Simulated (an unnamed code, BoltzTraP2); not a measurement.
# GaP: band edges, effective masses and transport, part 2 of 4

Wanted: the gap, valleys, effective masses and constant-relaxation-time transport of GaP.

unnamed code; DFT LDA, scalar-relativistic, plane waves, PAW.

So far, gap on the ground-state mesh (eV): step 2 (a first look on a coarse mesh) 1.19; step 3 (relaxing cell and atoms, k-mesh 9×9×4, smearing width 0.02 eV) 1.29. The relaxed cell has a = 3.799, c = 6.265 Å (conventional setting).

### 4. Tighter thresholds

The runs that follow take small differences, which need a base closer to rest than an ordinary relaxation gives.

File input.yaml:

```yaml
crystal:
  lattice:
    - [3.7989951328, -2.855e-07, 0.0]
    - [-1.8994973192, 3.2900264366, 0.0]
    - [0.0, 0.0, 6.2650723816]
  atoms:
    - { symbol: Ga, position: [0.6666666667, 0.3333333333, 0.5001076865] }
    - { symbol: Ga, position: [0.3333333333, 0.6666666667, 0.0001076865] }
    - { symbol: P, position: [0.6666666667, 0.3333333333, 0.8738923135] }
    - { symbol: P, position: [0.3333333333, 0.6666666667, 0.3738923135] }
kpoints:
  mp_grid: { grid: [9, 9, 4] }
hamiltonian:
  xc: lda
scf:
  occupations: { method: fixed }
output:
  forces: true
  stress: true
  eigenvalues: true
relax:
  adjacent_minimum: "off"
  f_tol: 0.001
  max_steps: 60
  cell: { stress_tol: 0.01 }
```

Command:

```
> dft run input.yaml --threads 2 --pin off --max-ram 5120MiB --backend cpu --events-out ev --progress --plain --runs-dir out
```

Numbers of over 12 decimals in the logs are rounded to 6 here.

Output:

```text
[...]
Crystal: 4 atoms, lattice volume = 78.306 Å³
Basis set: ecut = 420 eV, 1521 PW (Γ)
Bands: 22, of which v1, the nominal top of the filled ones, is band 18 counted from 1 (17 counted from 0)
Symmetry: 12 space group operations
[...]
k-points: 36 of 324 (time reversal used)
[...]
--- Relaxed structure (1 steps of the walk, 1 accepted, 1 SCFs on fresh bases) ---
[...]
cell:  # Å, volume = 78.3058 Å³
    - [3.798995, -2.8547098662811136e-7, 0.0]
    - [-1.899497, 3.290026, 0.0]
    - [0.0, 0.0, 6.2650723816]
  atoms:
    - { symbol: Ga, position: [0.666667, 0.333333, 0.500108] }
    - { symbol: Ga, position: [0.333333, 0.666667, 0.000107686] }
    - { symbol: P, position: [0.666667, 0.333333, 0.873892] }
    - { symbol: P, position: [0.333333, 0.666667, 0.373892] }
[key lines of the parts left out:]
SCF converged after 7 iterations
Free energy (F): -8867.500532 eV
Fermi energy:    7.374785 eV
P = ⅓ Tr σ = -0.0061 GPa (-0.061 kbar)
```

Wall time 7.2 s (2 threads of Arm Neoverse V2, shared host); peak memory 0.33 GiB.

Little changed from the start: no atom moved by 0.005 Å and no cell edge by 0.1 %.

This step gave:

- pressure: -0.006111 GPa

### 5. Band mesh and path

A mesh of 18×18×10 points at fixed density shows where the extrema lie and feeds the interpolation.

input.yaml, the sections that differ from step 4:

```yaml
kpoints:
  mp_grid: { grid: [9, 9, 4] }
  band_path:
    path:
      - [[0.0, 0.0, 0.0], [0.5, 0.0, 0.0], [0.33333333, 0.33333333, 0.0], [0.0, 0.0, 0.0], [0.0, 0.0, 0.5], [0.5, 0.0, 0.5], [0.33333333, 0.33333333, 0.5], [0.0, 0.0, 0.5]]
      - [[0.5, 0.0, 0.5], [0.5, 0.0, 0.0]]
      - [[0.33333333, 0.33333333, 0.5], [0.33333333, 0.33333333, 0.0]]
    npoints: 8
scf:
  occupations: { method: gaussian, width: 0.01 }
  n_extra_bands: 10
output:
  eigenvalues: true
  boltztrap: { nscf_kmesh: [18, 18, 10] }
checkpoint:
  read: start.run
  write: ck
  compress: false
  write_wavefunctions: false
  write_every: 100000
# crystal, hamiltonian: as in step 4
# relax: removed
```

Output:

```text
[...]
Crystal: 4 atoms, lattice volume = 78.306 Å³
Basis set: ecut = 420 eV, 1521 PW (Γ)
Bands: 28, of which v1, the nominal top of the filled ones, is band 18 counted from 1 (17 counted from 0)
Symmetry: 12 space group operations
[...]
k-points: 36 of 324 (time reversal used)
[...]
Stability of the state it starts from, as read at its close in the unpolarized treatment: not read negative (Ritz values of 1 − χ₀K, real part plus size of imaginary part, from 1.1 to 2.9, by its mixing steps under the symmetry group of the SCF that read it)
[...]
SCF iter   3: F=-8867.500532 eV  HF=-8867.500532 eV  |F-HF|=6.91e-11  |Δ(HF+E_count)|=  9.82e-11  Δρ=2.77e-7  dr2=5.88e-11  ethr=1.00e-12  ⟨swp⟩=1.1  Hψ=2774  notcnv=0
SCF 1 converged in 3 iterations: F = -8867.500532 eV  dr2 = 5.88e-11
[...]
NSCF: frozen V_eff on 75 k-points
[...]
SCF converged after 3 iterations
Free energy (F): -8867.500532 eV
[...]
Internal energy: -8867.500532 eV  (E = F + TS)
E sigma→0 (E₀):  -8867.500532 eV
Fermi energy:    8.017746 eV
[...]
--- Band table (eV; the first three rows and the last of 36) ---
  k-point 0: bands = [... 14 lower, 6.0624, 7.1735, 7.3748, 7.3748, 8.6607, 9.2681, 10.8963, 10.8963, ... 6 higher]
  k-point 1: bands = [... 14 lower, 6.2159, 6.2159, 7.1282, 7.1282, 8.8655, 10.1044, 11.1175, 11.1175, ... 6 higher]
  k-point 2: bands = [... 14 lower, 6.6288, 6.6288, 6.6288, 6.6288, 9.4543, 9.4543, 11.6931, 11.6931, ... 6 higher]
  k-point 35: bands = [... 14 lower, 3.1719, 3.1719, 5.5320, 5.5320, 9.7460, 9.7460, 12.0161, 12.0161, ... 6 higher]
```

Elapsed: 24 s, on 2 threads; peak memory 0.46 GiB; 47 s of CPU time.

The electronic bands at the labelled points (eV, zero at the Fermi level of the run; v1 is the highest filled band, c1 the lowest empty one):

```
    point     v4     v3     v2     v1    c1    c2    c3    c4
        Γ  -1.96  -0.84  -0.64  -0.64  0.64  1.25  2.88  2.88
  halfway  -3.88  -2.90  -1.77  -1.36  1.22  2.41  3.55  3.86
        M  -5.08  -3.54  -3.29  -1.92  0.69  2.17  3.02  3.88
  halfway  -5.11  -4.30  -3.41  -2.95  1.93  2.43  3.53  4.71
        K  -5.60  -3.95  -3.95  -3.69  1.30  4.39  4.39  6.06
  halfway  -4.38  -3.64  -2.02  -1.93  2.52  2.62  3.31  3.47
        Γ  -1.96  -0.84  -0.64  -0.64  0.64  1.25  2.88  2.88
  halfway  -1.80  -1.80  -0.89  -0.89  0.85  2.09  3.10  3.10
        A  -1.39  -1.39  -1.39  -1.39  1.44  1.44  3.67  3.67
  halfway  -3.25  -3.25  -2.26  -2.26  1.67  1.67  3.71  3.71
        L  -2.94  -2.94  -2.87  -2.87  0.90  0.90  2.23  2.23
  halfway  -4.10  -4.10  -2.62  -2.62  1.54  1.54  3.34  3.34
        H  -4.85  -4.85  -2.49  -2.49  1.73  1.73  4.00  4.00
  halfway  -3.17  -3.17  -2.97  -2.97  2.47  2.47  3.68  3.68
        A  -1.39  -1.39  -1.39  -1.39  1.44  1.44  3.67  3.67
jump to L  -2.94  -2.94  -2.87  -2.87  0.90  0.90  2.23  2.23
  halfway  -4.32  -3.36  -2.75  -2.25  0.87  1.02  3.01  3.67
        M  -5.08  -3.54  -3.29  -1.92  0.69  2.17  3.02  3.88
jump to H  -4.85  -4.85  -2.49  -2.49  1.73  1.73  4.00  4.00
  halfway  -5.40  -4.11  -3.26  -3.26  2.12  2.95  2.95  5.69
        K  -5.60  -3.95  -3.95  -3.69  1.30  4.39  4.39  6.06
```

The path shows a direct gap of 1.29 eV (valence top at Γ, conduction bottom at Γ).

### 6. Search between mesh points

An extremum need not lie on a mesh point. Small steps around each candidate give slope and curvature, and a Newton step moves towards the true extremum.

input.yaml, the sections that differ from step 5:

```yaml
kpoints:
  mp_grid: { grid: [9, 9, 4] }
output:
  eigenvalues: true
  eigenstates:
    kpoints:
      - [0.0, -0.5, 0.4]
      - [0.030318845, -0.51515942, 0.4]
      - [-2.0e-09, -0.473743109, 0.4]
      - [0.0, -0.5, 0.45]
      - [0.021438659, -0.492152903, 0.4]
      - [0.021438662, -0.529285755, 0.4]
      - [0.021438661, -0.510719329, 0.435355339]
      - [0.021438661, -0.510719329, 0.364644661]
      - [-2.0e-09, -0.481433574, 0.435355339]
      - [-2.0e-09, -0.481433574, 0.364644661]
      - [-0.030318845, -0.48484058, 0.4]
      - [2.0e-09, -0.526256891, 0.4]
      - [0.0, -0.5, 0.35]
      - [-0.021438659, -0.507847097, 0.4]
      - [-0.021438662, -0.470714245, 0.4]
      - [-0.021438661, -0.489280671, 0.364644661]
      - [-0.021438661, -0.489280671, 0.435355339]
      - [2.0e-09, -0.518566426, 0.364644661]
      - [2.0e-09, -0.518566426, 0.435355339]
# crystal, hamiltonian, scf, checkpoint: as in step 5
```

Output:

```text
[...]
Crystal: 4 atoms, lattice volume = 78.306 Å³
Basis set: ecut = 420 eV, 1521 PW (Γ)
Bands: 28, of which v1, the nominal top of the filled ones, is band 18 counted from 1 (17 counted from 0)
Symmetry: 12 space group operations
[...]
k-points: 36 of 324 (time reversal used)
[...]
SCF iter   3: F=-8867.500532 eV  HF=-8867.500532 eV  |F-HF|=6.91e-11  |Δ(HF+E_count)|=  9.82e-11  Δρ=2.77e-7  dr2=5.88e-11  ethr=1.00e-12  ⟨swp⟩=1.1  Hψ=2774  notcnv=0
SCF 1 converged in 3 iterations: F = -8867.500532 eV  dr2 = 5.88e-11
[...]
SCF converged after 3 iterations
Free energy (F): -8867.500532 eV
[...]
Internal energy: -8867.500532 eV  (E = F + TS)
E sigma→0 (E₀):  -8867.500532 eV
Fermi energy:    8.017746 eV
[...]
--- Band table (eV; the first three rows and the last of 36) ---
  k-point 0: bands = [... 14 lower, 6.0624, 7.1735, 7.3748, 7.3748, 8.6607, 9.2681, 10.8963, 10.8963, ... 6 higher]
  k-point 1: bands = [... 14 lower, 6.2159, 6.2159, 7.1282, 7.1282, 8.8655, 10.1044, 11.1175, 11.1175, ... 6 higher]
  k-point 2: bands = [... 14 lower, 6.6288, 6.6288, 6.6288, 6.6288, 9.4543, 9.4543, 11.6931, 11.6931, ... 6 higher]
  k-point 35: bands = [... 14 lower, 3.1719, 3.1719, 5.5320, 5.5320, 9.7460, 9.7460, 12.0161, 12.0161, ... 6 higher]
```

Elapsed: 5.4 s, on 2 threads; peak memory 0.32 GiB; 10 s of CPU time.

### 7. Search between mesh points

input.yaml, the sections that differ from step 6:

```yaml
output:
  eigenvalues: true
  eigenstates:
    kpoints:
      - [0.0, -0.5, 0.381091072]
      - [0.010106282, -0.50505314, 0.381091072]
      - [-1.0e-09, -0.491247703, 0.381091072]
      - [0.0, -0.5, 0.397757739]
      - [0.00714622, -0.497384301, 0.381091072]
      - [0.007146221, -0.509761918, 0.381091072]
      - [0.00714622, -0.50357311, 0.392876185]
      - [0.00714622, -0.50357311, 0.369305959]
      - [-1.0e-09, -0.493811191, 0.392876185]
      - [-1.0e-09, -0.493811191, 0.369305959]
      - [-0.010106282, -0.49494686, 0.381091072]
      - [1.0e-09, -0.508752297, 0.381091072]
      - [0.0, -0.5, 0.364424405]
      - [-0.00714622, -0.502615699, 0.381091072]
      - [-0.007146221, -0.490238082, 0.381091072]
      - [-0.00714622, -0.49642689, 0.369305959]
      - [-0.00714622, -0.49642689, 0.392876185]
      - [1.0e-09, -0.506188809, 0.369305959]
      - [1.0e-09, -0.506188809, 0.392876185]
# crystal, kpoints, hamiltonian, scf, checkpoint: as in step 6
```

Output:

```text
[...]
Crystal: 4 atoms, lattice volume = 78.306 Å³
Basis set: ecut = 420 eV, 1521 PW (Γ)
Bands: 28, of which v1, the nominal top of the filled ones, is band 18 counted from 1 (17 counted from 0)
Symmetry: 12 space group operations
[...]
k-points: 36 of 324 (time reversal used)
[...]
--- Band table (eV; the first three rows and the last of 36) ---
  k-point 0: bands = [... 14 lower, 6.0624, 7.1735, 7.3748, 7.3748, 8.6607, 9.2681, 10.8963, 10.8963, ... 6 higher]
  k-point 1: bands = [... 14 lower, 6.2159, 6.2159, 7.1282, 7.1282, 8.8655, 10.1044, 11.1175, 11.1175, ... 6 higher]
  k-point 2: bands = [... 14 lower, 6.6288, 6.6288, 6.6288, 6.6288, 9.4543, 9.4543, 11.6931, 11.6931, ... 6 higher]
  k-point 35: bands = [... 14 lower, 3.1719, 3.1719, 5.5320, 5.5320, 9.7460, 9.7460, 12.0161, 12.0161, ... 6 higher]
[key lines of the parts left out:]
SCF converged after 3 iterations
Free energy (F): -8867.500532 eV
Fermi energy:    8.017746 eV
```

Wall time 5.1 s (2 threads); peak memory 0.32 GiB.

### 8. Curvature at the band edges

The curvature is taken from levels at small steps around each extremum, in 13 directions and at two step lengths.

input.yaml, the sections that differ from step 7:

```yaml
output:
  eigenvalues: true
  eigenstates:
    kpoints:
      - [0.0, 0.0, 0.0]
      - [0.004837031, -0.002418515, 0.0]
      - [0.0, 0.004188992, 0.0]
      - [0.0, 0.0, 0.007976938]
      - [0.003420297, 0.001251916, 0.0]
      - [0.003420298, -0.004672213, 0.0]
      - [0.003420297, -0.001710148, 0.005640547]
      - [0.003420297, -0.001710148, -0.005640547]
      [... 204 more points cut here ...]
# crystal, kpoints, hamiltonian, scf, checkpoint: as in step 7
```

Output:

```text
[...]
Crystal: 4 atoms, lattice volume = 78.306 Å³
Basis set: ecut = 420 eV, 1521 PW (Γ)
Bands: 28, of which v1, the nominal top of the filled ones, is band 18 counted from 1 (17 counted from 0)
Symmetry: 12 space group operations
[...]
k-points: 36 of 324 (time reversal used)
[...]
SCF iter   3: F=-8867.500532 eV  HF=-8867.500532 eV  |F-HF|=6.91e-11  |Δ(HF+E_count)|=  9.82e-11  Δρ=2.77e-7  dr2=5.88e-11  ethr=1.00e-12  ⟨swp⟩=1.1  Hψ=2774  notcnv=0
SCF 1 converged in 3 iterations: F = -8867.500532 eV  dr2 = 5.88e-11
[...]
SCF converged after 3 iterations
Free energy (F): -8867.500532 eV
[...]
Internal energy: -8867.500532 eV  (E = F + TS)
E sigma→0 (E₀):  -8867.500532 eV
Fermi energy:    8.017746 eV
[...]
--- Band table (eV; the first three rows and the last of 36) ---
  k-point 0: bands = [... 14 lower, 6.0624, 7.1735, 7.3748, 7.3748, 8.6607, 9.2681, 10.8963, 10.8963, ... 6 higher]
  k-point 1: bands = [... 14 lower, 6.2159, 6.2159, 7.1282, 7.1282, 8.8655, 10.1044, 11.1175, 11.1175, ... 6 higher]
  k-point 2: bands = [... 14 lower, 6.6288, 6.6288, 6.6288, 6.6288, 9.4543, 9.4543, 11.6931, 11.6931, ... 6 higher]
  k-point 35: bands = [... 14 lower, 3.1719, 3.1719, 5.5320, 5.5320, 9.7460, 9.7460, 12.0161, 12.0161, ... 6 higher]
```

It took 21 s on 2 threads; peak memory 0.45 GiB.

Numbers from this step:

- gap: 1.286 eV
- least direct gap at the extrema: 1.286 eV

Principal masses from central differences at 0.008 and 0.03 1/Å; none where several bands meet, where no mass tensor could be fitted or where the gap at the point is too small for a parabola; further search points (duplicates, points on the flank of a listed extremum, points without a mass tensor) are left out. Band extrema:

```
      band  point  k1    k2  k3  valleys in the zone  degeneracy  E - E_VBM (eV)  direct gap there (eV)  m1 (m_e)  m2 (m_e)  m3 (m_e)  DOS mass of one valley (m_e)  conductivity mass (m_e)  non-parabolicity (1/eV)
conduction      Γ   0     0   0                    1           1           1.286                  1.286     0.123     0.123      1.16                          0.26                    0.175                        -
conduction      M   0  -0.5   0                    3           1           1.329                  2.605     0.126       1.2      1.41                         0.596                    0.316                        -
   valence      Γ   0     0   0                    1           2               0                  1.286         -         -         -                             -                        -                        -
```

Cartesian directions of the cell. Directional masses, by row:

```
      band  point  branch from the edge  offset from the edge (eV)  m along 100 (m_e)  m along 010 (m_e)  m along 001 (m_e)  m along 110 (m_e)  m along 101 (m_e)  m along 011 (m_e)  m along 111 (m_e)
conduction      Γ                     1                          0              0.123              0.123               1.16              0.123              0.222              0.222              0.175
conduction      M                     1                          0              0.126                1.4               1.19              0.231              0.227               1.29              0.317
   valence      Γ                     1                          0              0.909              0.917              0.868              0.913              0.889              0.891              0.897
   valence      Γ                     2                          0              0.106              0.106              0.868              0.106              0.189              0.189               0.15
```

The band alignment (eV, zero at the valence-band maximum):

```
                    energy (eV)
      conduction Γ         1.29
      conduction M         1.33
conduction general         1.33
         valence Γ         0.00
         valence Γ         0.00
```

The refined gap is 1.286 eV, within a few meV of the value on the ground-state mesh.

(Continued in part 3 of 4.)

[Launcher and loader lines and one remark on files are left out of these logs.]

[Logs are printed without paths, hosts, clocks, repeated set-up lines and the standing remarks that a program may print on its own settings, such as how far it seeks lower states.]

[Hosts, paths, dates, database ids (printed as entryN), source tags and the programs' standing remarks are cut or masked in the printed files.]
